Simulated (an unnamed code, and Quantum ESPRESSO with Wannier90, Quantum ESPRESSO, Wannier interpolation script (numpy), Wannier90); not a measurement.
# TaRu in the unnamed code and in Quantum ESPRESSO with Wannier90

The same cell of TaRu goes through two programs. Which numbers are robust?

Method: PBE, plane waves, spinors with spin–orbit coupling; Wannier interpolation, in the unnamed code, and Quantum ESPRESSO with Wannier90.

### 1. The structure

The structure is tetragonal, space group P4/mmm (No. 123). Conventional cell: a = 3.053 Å, b = 3.053 Å, c = 3.389 Å, α = 90.00°, β = 90.00°, γ = 90.00°. Ta has 8 Ru at 2.74 Å and 4 Ta at 3.05 Å nearest. Nearest to Ru lie 8 Ta at 2.74 Å and 4 Ru at 3.05 Å. Farther neighbours are not listed.

The cell is taken from the Crystallography Open Database. 

### 2. The state with spin–orbit coupling, the unnamed code

A spin Hall current needs spin–orbit coupling here, so the states are spinors from the start. The run fixes the density and the energy scale for the windows of the Wannier step. A path through the zone is solved too, as a test for the model.

The input, input.yaml:

```yaml
crystal:
  lattice:
    - [3.053, 0.0, 0.0]
    - [0.0, 3.053, 0.0]
    - [0.0, 0.0, 3.389]
  atoms:
    - { symbol: Ta, position: [0.5, 0.5, 0.5] }
    - { symbol: Ru, position: [0.0, 0.0, 0.0] }
kpoints:
  mp_grid: { grid: [7, 7, 6] }
  band_path:
    path:
      - [0.0, 0.0, 0.0]
      - [0.0, 0.5, 0.0]
      - [0.5, 0.5, 0.0]
      - [0.0, 0.0, 0.0]
      - [0.0, 0.0, 0.5]
      - [0.0, 0.5, 0.5]
    npoints: 15
scf:
  occupations: { method: fermi_dirac, width: 0.05 }
  n_extra_bands: 25
  max_iter: 120
hamiltonian:
  xc: pbe
  pseudopotentials: { kind: nc_fr }
magnetization:
  noncollinear: true
  spin_orbit: true
basis:
  ecutwfc: 910.0
output:
  write_bands: true
  eigenvalues: true
checkpoint:
  write: ck
```

Started as:

```console
$ dft run input.yaml --threads 2 --pin off --max-ram 6144MiB --backend cpu --events-out ev --progress --plain --runs-dir out
```

Numbers of over 12 decimals in the logs are rounded to 6 here.

What it wrote:

```text
Warning: basis.ecutwfc = 910 eV is below the records' recommended 1142.878222 eV, and the density's cutoff is lower with it unless basis.ecutrho_ratio is high enough to keep the records' density cutoff: compare with a run at a higher cutoff
scf.n_extra_bands = 25 over 29 filled bands (N_el = 29.0): the run solves 54 bands
Engine: dft, aarch64-unknown-linux-gnu
Pseudopotentials: kind: nc_fr
[...]
k-point 0: bands = [... 25 lower, 19.1111, 19.9248, 19.9248, 21.9090, 21.9090, 23.2307, 23.2307, 25.6724, ... 21 higher]
  k-point 1: bands = [... 25 lower, 19.1999, 20.0597, 20.0597, 21.3081, 21.3081, 23.1166, 23.1166, 24.4398, ... 21 higher]
  k-point 2: bands = [... 25 lower, 19.4527, 19.9322, 19.9322, 20.4235, 20.4235, 22.2999, 22.2999, 22.7856, ... 21 higher]
  k-point 39: bands = [... 25 lower, 18.7420, 18.8023, 18.8023, 21.0096, 21.0096, 21.8712, 21.8712, 25.1460, ... 21 higher]
[key lines of the parts left out:]
SCF converged after 7 iterations
Magnetization: |M| = 0.0000 μB,  M = (+0.0000, +0.0000, +0.0000) μB
Free energy (F): -4526.180458 eV
Fermi energy:    21.494839 eV
```

The job ended after 42 s (2 threads of Arm Neoverse V1, shared host; peak memory 0.61 GiB).

Numbers from this step:

```
Fermi energy : 21.49 eV
```

The run, held to time reversal, converged; its Fermi energy lies at 21.49 eV on this program's zero.

The cutoff lies under the one recommended for these potentials, to save time; total energies need not be converged at it.

### 3. Wannier functions

Hall sums need up to millions of k-points, far too many to solve directly. Wannier functions carry the Hamiltonian from a coarse mesh to any point. States in the frozen window are kept exactly on the mesh, and the wide outer window gives the s and p orbitals states to project on.

Trial orbitals: Ta 6s, Ta 6p, Ta 5d, Ru 5s, Ru 5p and Ru 4d (36 spinor functions). The windows are counted from the Fermi energy of the run before: outer to 39.5 eV above it, frozen to 3.0 eV.

input.yaml, the sections that differ from step 2:

```yaml
kpoints:
  mp_grid: { grid: [7, 7, 6] }
checkpoint:
  read: ck
  post_process_only: true
output:
  wannier:
    kmesh: [5, 5, 4]
    projections:
      - { species: Ta, l: s, shell: 6 }
      - { species: Ta, l: p, shell: 6 }
      - { species: Ta, l: d, shell: 5 }
      - { species: Ru, l: s, shell: 5 }
      - { species: Ru, l: p, shell: 5 }
      - { species: Ru, l: d, shell: 4 }
    seedname: w
    disentanglement: { window: [12.62, 61.02], frozen_window: [12.62, 24.49] }
# crystal, scf, hamiltonian, magnetization, basis: as in step 2
```

What it wrote:

```text
[...]
Ta: the file doesn't list 6p, so it is added from the neutral free atom
Ru: the file doesn't list 5p, so it is added from the neutral free atom
[...]
Crystal: 2 atoms, lattice volume = 31.588 Å³
Basis set: ecut = 910 eV, 1985 PW (Γ)
Bands: 54, of which v1, the nominal top of the filled ones, is band 29 counted from 1 (28 counted from 0)
Symmetry: 16 space group operations + 16 with time reversal
[...]
--- Band table (eV; the first three rows and the last of 40) ---
  k-point 0: bands = [... 25 lower, 19.1111, 19.9248, 19.9248, 21.9090, 21.9090, 23.2307, 23.2307, 25.6724, ... 21 higher]
  k-point 1: bands = [... 25 lower, 19.1999, 20.0597, 20.0597, 21.3081, 21.3081, 23.1166, 23.1166, 24.4398, ... 21 higher]
  k-point 2: bands = [... 25 lower, 19.4527, 19.9322, 19.9322, 20.4235, 20.4235, 22.2999, 22.2999, 22.7856, ... 21 higher]
  k-point 39: bands = [... 25 lower, 18.7420, 18.8023, 18.8023, 21.0096, 21.0096, 21.8712, 21.8712, 25.1460, ... 21 higher]
[key lines of the parts left out:]
Magnetization: |M| = 0.0000 μB,  M = (+0.0000, +0.0000, +0.0000) μB
Free energy (F): -4526.180458 eV
Fermi energy:    21.494839 eV
```

Elapsed: 2.1 min, on 2 threads; peak memory 1.3 GiB; 4 min of CPU time.

The run warns that some states missed the solver's threshold; the test on the path below shows whether that reached the model.

The run wrote the overlaps, projections and energies for the next step.

### 4. Berry-phase sums

Now the model is summed over the zone. Several meshes show the convergence; the finer ones use the symmetry of the state to skip equivalent points.

A script picks the subspace from the projections, lowers the spread by a short descent, and takes spin and orbital operators from the orthonormalised projections. Pairs of states closer than 0.02 eV are damped in the spin and orbital sums (the key broadening serves the optics alone). Meshes are rounded to multiples of the Wannier mesh, and the results are averaged over the point group, which imposes its zeros and equalities. The tops of the windows are set anew from the energies on the Wannier mesh. The key l_leaves_out drops the listed p shells from the orbital operator. 

The input, berry.in:

```
seed = w
model = projections
fermi_energy = 21.49484
temperature = 100
threads = 2
electrons = 13
meshes = 20 20 16  40 40 32  60 60 48
reduce_mesh = true
outer_window = 12.62 59.89
frozen_window = 12.62 24.49
subspace_iterations = 15
spread_steps = 150
start = atomic
l_leaves_out = 2 5  # p shells of the metals
broadening = 0.05
bands_file = bands.tsv
path = 0 0 0  0 0.5 0  0.5 0.5 0  0 0 0  0 0 0.5  0 0.5 0.5
check_window = 1.5
```

Started as:

```console
$ python berry.py berry.in
```

What it wrote:

```text
Wannier interpolation of Berry-phase quantities

 bands 88, functions 36, k-points 100 (5 5 4), neighbours 6
 states in the outer window: 62 to 70; frozen: 16 to 22
 subspace: Omega_I = 33.5921 A^2 after 15 iterations; least singular value of the projections 3.22e-02; spread descent 144 steps; share on the trial orbitals 0.9863
 total spread 40.9472 A^2
   n      centre (A)                     spread (A^2)
   1    1.5270    2.3735    1.6945     1.3346
   2    0.6795    1.5253    1.6945     1.3346
   3    1.5265    1.5265    0.8021     1.2304
   4    1.5265    1.5264    2.5869     1.2304
   5    0.6793    1.5267    1.6945     1.3347
   6    2.3736    1.5269    1.6945     1.3347
[...]
sums are averaged over 32 operations of the point group (16 with time reversal)
 Fermi level of the model for 13 electrons at 100 K: 21.4496 eV (-45 meV from the typed one)

 bands on the path within 1.5 eV of the Fermi level: miss against the run's own, r.m.s. 20.5 meV, largest 102 meV (790 levels)
 model ready after 29 s

 anomalous Hall conductivity at the Fermi level (S/cm)
   mesh            T = 0: yz          zx          xy    |  T: yz          zx          xy       seconds   points summed
   20   20   16          0.0         0.0         0.0  |         0.0         0.0         0.0       9.5      6400
   40   40   32          0.0         0.0         0.0  |         0.0         0.0         0.0      11.3      7500
   60   60   48          0.0         0.0         0.0  |         0.0         0.0         0.0      28.7     19600
 mesh 20 20 16: spin Hall z:xy x:yz y:zx      29.9     199.6      33.3; orbital    3499.4    2216.6    2850.8; Nernst   0.000   0.000   0.000
 mesh 40 40 32: spin Hall z:xy x:yz y:zx      25.1     221.9      43.6; orbital    3520.7    2241.4    2764.3; Nernst   0.000   0.000   0.000
 mesh 60 60 48: spin Hall z:xy x:yz y:zx      31.3     207.6      36.3; orbital    3500.1    2221.5    2796.5; Nernst   0.000   0.000   0.000
 largest part removed by the averaging on the shifted mesh 20 20 16 (noise of model and mesh): ahc 8, shc 7, ohc 137

 at the Fermi level, T = 100 K: states below 12.998, density of states 1.999 /eV a cell
[...]
plasma energies xx yy zz (eV):    6.669    6.669    6.988
[...]
spin Hall conductivity ((hbar/e) S/cm); rows current, columns field
   x         0.0        0.0        0.0
             0.0        0.0      207.6
             0.0      -36.3        0.0
   y         0.0        0.0     -207.6
             0.0        0.0        0.0
            36.3        0.0        0.0
   z         0.0       31.3        0.0
           -31.3        0.0        0.0
             0.0        0.0        0.0
 orbital (atom-centred) Hall conductivity ((hbar/e) S/cm); rows current, columns field
   x         0.0        0.0        0.0
             0.0        0.0     2221.5
             0.0    -2796.5        0.0
   y         0.0        0.0    -2221.5
             0.0        0.0        0.0
          2796.5        0.0        0.0
   z         0.0     3500.1        0.0
         -3500.1        0.0        0.0
             0.0        0.0        0.0
[...]
done after 78 s
```

Elapsed: 79 s, on 2 threads; peak memory 0.45 GiB; 2.2 min of CPU time.

Counting electrons on the dense mesh moves the Fermi energy by -45 meV from the typed one; the mesh and smearing of the self-consistent run and the miss of the model all enter. All sums of the script use the moved value.

The model follows the run's bands within 1.5 eV of the Fermi energy to 20 meV r.m.s. and 102 meV at worst, inside the 50 and 400 meV that were set as limits.

On the meshes from coarse to fine the spin Hall component z:xy at 100 K reads 30, 25 and 31 (hbar/e) S/cm. The last step changes it by about 20 %, so the sum is not converged.

T = 100 K, mesh [60, 60, 48]. Spin Hall conductivity against shift of the Fermi energy, zero at the neutral filling; values in (hbar/e) S/cm:

| shift of the Fermi energy (eV) | z:xy | x:yz | y:zx |
| --- | --- | --- | --- |
| -1.50 | 4.9 | 42.6 | 29.4 |
| -1.40 | -24.7 | 52 | 119 |
| -1.35 | -52.3 | 63 | 151 |
| -1.25 | -84.6 | 102 | 193 |
| -1.20 | -70.9 | 139 | 199 |
| -1.10 | -19.4 | 143 | 160 |
| -1.00 | 13.1 | 115 | 127 |
| -0.95 | 20 | 120 | 137 |
| -0.85 | 33 | 186 | 207 |
| -0.75 | 40 | 380 | 424 |
| -0.70 | 16.4 | 424 | 478 |
| -0.60 | 48.5 | 391 | 396 |
| -0.55 | 56.4 | 352 | 350 |
| -0.45 | 56 | 291 | 265 |
| -0.35 | 51.5 | 229 | 173 |
| -0.30 | 48.2 | 201 | 137 |
| -0.20 | 32.7 | 157 | 84.2 |
| -0.10 | 37.4 | 152 | 48.5 |
| -0.05 | 32 | 179 | 42.7 |
| 0.00 | 31.3 | 208 | 36.3 |
| 0.05 | 17.5 | 247 | 42.9 |
| 0.10 | -11.7 | 251 | 57.2 |
| 0.20 | -71 | 193 | 54.5 |
| 0.30 | -46.7 | 5.1 | -81.5 |
| 0.35 | 7.4 | -92.3 | -148 |
| 0.45 | 154 | -180 | -200 |
| 0.55 | 352 | -271 | -292 |
| 0.60 | 438 | -304 | -333 |
| 0.70 | 502 | -371 | -414 |
| 0.75 | 528 | -388 | -445 |
| 0.85 | 473 | -357 | -400 |
| 0.95 | 630 | -421 | -401 |
| 1.00 | 594 | -505 | -478 |
| 1.10 | 660 | -798 | -711 |
| 1.20 | 658 | -844 | -770 |
| 1.25 | 679 | -743 | -660 |
| 1.35 | 499 | -572 | -502 |
| 1.40 | 406 | -535 | -475 |
| 1.50 | 158 | -474 | -401 |

### 5. SCF on spinors, Quantum ESPRESSO

The second program starts from the same cell.

The input, scf.in:

```
&control
  calculation = 'scf', prefix = 'w', outdir = './tmp', pseudo_dir = './pseudo'
/
&system
  ibrav = 0, nat = 2, ntyp = 2
  ecutwfc = 71
  occupations = 'smearing', smearing = 'mv', degauss = 0.009996
  nbnd = 55
  noncolin = .true., lspinorb = .true.
/
&electrons
  conv_thr = 1e-09, mixing_beta = 0.4, mixing_mode = 'plain', electron_maxstep = 100
/
CELL_PARAMETERS angstrom
 3.05300000 0.00000000 0.00000000
 0.00000000 3.05300000 0.00000000
 0.00000000 0.00000000 3.38900000
ATOMIC_SPECIES
 Ta 1.0 Ta.upf
 Ru 1.0 Ru.upf
ATOMIC_POSITIONS crystal
 Ta 0.50000000 0.50000000 0.50000000
 Ru 0.00000000 0.00000000 0.00000000
K_POINTS automatic
 5 5 4 0 0 0
```

Started as:

```console
$ OMP_NUM_THREADS=1 mpirun -n 2 pw.x -nk 2 -in scf.in > scf.out
```

What it wrote:

```text
[excerpt: banner, timings and solver notes left out]
Program PWSCF v.7.5 starts
     bravais-lattice index     =            0
     lattice parameter (alat)  =       5.7693  a.u.
     unit-cell volume          =     213.1679 (a.u.)^3
     number of atoms/cell      =            2
     number of atomic types    =            2
     number of electrons       =        29.00
     number of Kohn-Sham states=           55
[...]
Called by electrons:
     Called by c_bands:
     Called by *egterg:
     Called by h_psi:
     General routines
     Parallel routines
=------------------------------------------------------------------------------=
   JOB DONE.
=------------------------------------------------------------------------------=
=------------------------------------------------------------------------------=
   JOB DONE.
=------------------------------------------------------------------------------=
[key lines of the parts left out:]
!    total energy              =    -332.66982792 Ry
the Fermi energy is    21.3589 ev
convergence has been achieved in   9 iterations
```

This step gave:

- Fermi energy: 21.36 eV

The run, held to time reversal, converged; its Fermi energy lies at 21.36 eV on this program's zero.

### 6. States on the Wannier mesh

This interface needs every point of a uniform mesh, without symmetry, and many empty states for the outer window.

The input, nscf.in:

```
&control
  calculation = 'nscf', prefix = 'w', outdir = './tmp', pseudo_dir = './pseudo', verbosity = 'low'
/
&system
  ibrav = 0, nat = 2, ntyp = 2
  ecutwfc = 71
  occupations = 'smearing', smearing = 'mv', degauss = 0.009996
  nbnd = 90
  noncolin = .true., lspinorb = .true.
  nosym = .true., noinv = .true.
/
&electrons
  conv_thr = 1e-09, mixing_beta = 0.4, mixing_mode = 'plain', electron_maxstep = 100, diago_full_acc = .true.
/
CELL_PARAMETERS angstrom
 3.05300000 0.00000000 0.00000000
 0.00000000 3.05300000 0.00000000
 0.00000000 0.00000000 3.38900000
ATOMIC_SPECIES
 Ta 1.0 Ta.upf
 Ru 1.0 Ru.upf
ATOMIC_POSITIONS crystal
 Ta 0.50000000 0.50000000 0.50000000
 Ru 0.00000000 0.00000000 0.00000000
K_POINTS crystal
100
 0.0000000000 0.0000000000 0.0000000000 0.01000000
 0.0000000000 0.0000000000 0.2500000000 0.01000000
 0.0000000000 0.0000000000 0.5000000000 0.01000000
 ... (the rest of the uniform mesh)
```

Started as:

```console
$ OMP_NUM_THREADS=1 mpirun -n 2 pw.x -nk 2 -in nscf.in > nscf.out
```

What it wrote:

```text
[excerpt: banner, timings and solver notes left out]
[banner, memory and clock lines left out]
     bravais-lattice index     =            0
     lattice parameter (alat)  =       5.7693  a.u.
     unit-cell volume          =     213.1679 (a.u.)^3
     number of atoms/cell      =            2
     number of atomic types    =            2
     number of electrons       =        29.00
     number of Kohn-Sham states=           90
     kinetic-energy cutoff     =      71.0000  Ry
     charge density cutoff     =     284.0000  Ry
[...]
Dense  grid:    17231 G-vectors     FFT dimensions: (  32,  32,  36)
     The potential is recalculated from file :
     ./tmp/w.save/charge-density
     Starting wfcs are   40 randomized atomic wfcs +   50 random wfcs
     Band Structure Calculation
     End of band structure calculation
     Number of k-points >= 100: set verbosity='high' to print the bands.
     the Fermi energy is    21.3589 ev
     (compare with:    21.3589 eV, computed in scf)
     XML data file, pseudopotentials, collected wavefunctions
```

### 7. The interface to Wannier90

Overlaps between neighbouring points give spreads and the position operator; the spin matrices serve the spin current.

The input, pw2wan.in:

```
&inputpp
  outdir = './tmp', prefix = 'w', seedname = 'w'
  write_mmn = .true., write_amn = .true., write_spn = .true., spn_formatted = .true.
/
```

Started as:

```console
$ OMP_NUM_THREADS=1 mpirun -n 2 pw2wannier90.x -in pw2wan.in > pw2wannier90.out
```

What it wrote:

```text
[excerpt: banner, timings and solver notes left out]
[banner, memory and clock lines left out]
     Reading nscf_save data
     ./tmp/w.save/
     IMPORTANT: XC functional enforced from input :
     Exchange-correlation= PBE
                           (   1   4   3   4   0   0   0)
     Any further DFT definition will be discarded
     Please, verify this is what you really want
     Reading collected, re-writing distributed wavefunctions
      Spin CASE ( non-collinear )
  Wannier mode is: standalone
  -----------------
  *** Reading nnkp
  -----------------
[...]
0.500000    0.500000    0.555028  1  1  1    1.000000
[... cut ...]
  *** Compute  A projections
  Number of local k points =      100
  AMN calculated
  ---------------
  *** Compute  M
  ---------------
  Number of local k points =      100
  MMN calculated
  ------------------
  *** Compute  Spin
  ------------------
  Number of local k points =      100
  SPIN calculated
  *** Orbital terms are not computed
  *** SHC terms are not computed
  ----------------
  *** Write bands
  ----------------
  *** Plot info is not printed
  *** Parity info is not printed
  ------------
  *** Stop pp
  ------------
     Internal routines:
     Internal routines:
```

### 8. Subspace and localisation

Wannier90 first disentangles the subspace, then fixes the gauge.

The input, w.win:

```
num_wann = 36
num_bands = 74
exclude_bands = 1-16
dis_win_max = 63.34
dis_froz_max = 24.36
dis_num_iter = 200
dis_conv_tol = 1e-7
dis_mix_ratio = 0.8
num_iter = 200
conv_tol = 1e-6
conv_window = 4
num_print_cycles = 50
guiding_centres = true
spinors = true
spn_formatted = true
write_u_matrices = true
begin projections
f=0.500000,0.500000,0.500000:s;p;d
f=0.000000,0.000000,0.000000:s;p;d
end projections
begin unit_cell_cart
ang
 3.05300000 0.00000000 0.00000000
 0.00000000 3.05300000 0.00000000
 0.00000000 0.00000000 3.38900000
end unit_cell_cart
begin atoms_frac
Ta 0.50000000 0.50000000 0.50000000
Ru 0.00000000 0.00000000 0.00000000
end atoms_frac
mp_grid = 5 5 4
begin kpoints
 0.0000000000 0.0000000000 0.0000000000
 0.0000000000 0.0000000000 0.2500000000
 0.0000000000 0.0000000000 0.5000000000
 ... (the rest of the uniform mesh)
end kpoints
```

Started as:

```console
$ OMP_NUM_THREADS=1 mpirun -n 2 wannier90.x w > wannier90.out
```

What it wrote:

```text
[excerpt: banners, tables of k-points and intermediate centres left out]
                                    SYSTEM
                                    ------
                              Lattice Vectors (Ang)
                    a_1     3.053000   0.000000   0.000000
                    a_2     0.000000   3.053000   0.000000
                    a_3     0.000000   0.000000   3.389000
                   Unit Cell Volume:      31.58822  (Ang^3)
                        Reciprocal-Space Vectors (Ang^-1)
                    b_1     2.058036   0.000000   0.000000
[...]
 All done: wannier90 exiting
```

Numbers from this step:

```
gauge-invariant spread : 32.19 Å²
diagonal spread        : 0.002632 Å²
off-diagonal spread    : 6.346 Å²
total spread           : 38.54 Å²
```

Interpolated by postw90 (geninterp) along a path through the zone, the model misses the run's bands near the Fermi energy by 15 meV r.m.s. (69 meV at most).

[end of part 1 of 2]

[Logs and program files are shortened in this print: banners, set-up blocks, solver, clock and traceback lines can be left out without a mark of their own.]

[Logs are printed without paths, hosts, clocks, repeated set-up lines and the standing remarks that a program may print on its own settings, such as how far it seeks lower states.]

[Hosts, paths, dates, database ids (printed as entryN), source tags and the programs' standing remarks are cut or masked in the printed files.]

[Where a cell is said to come from a database of computed structures, the database is the Materials Project.]

[Lattice constants of own cells that a recipe calls measured were typed without a cited source.]
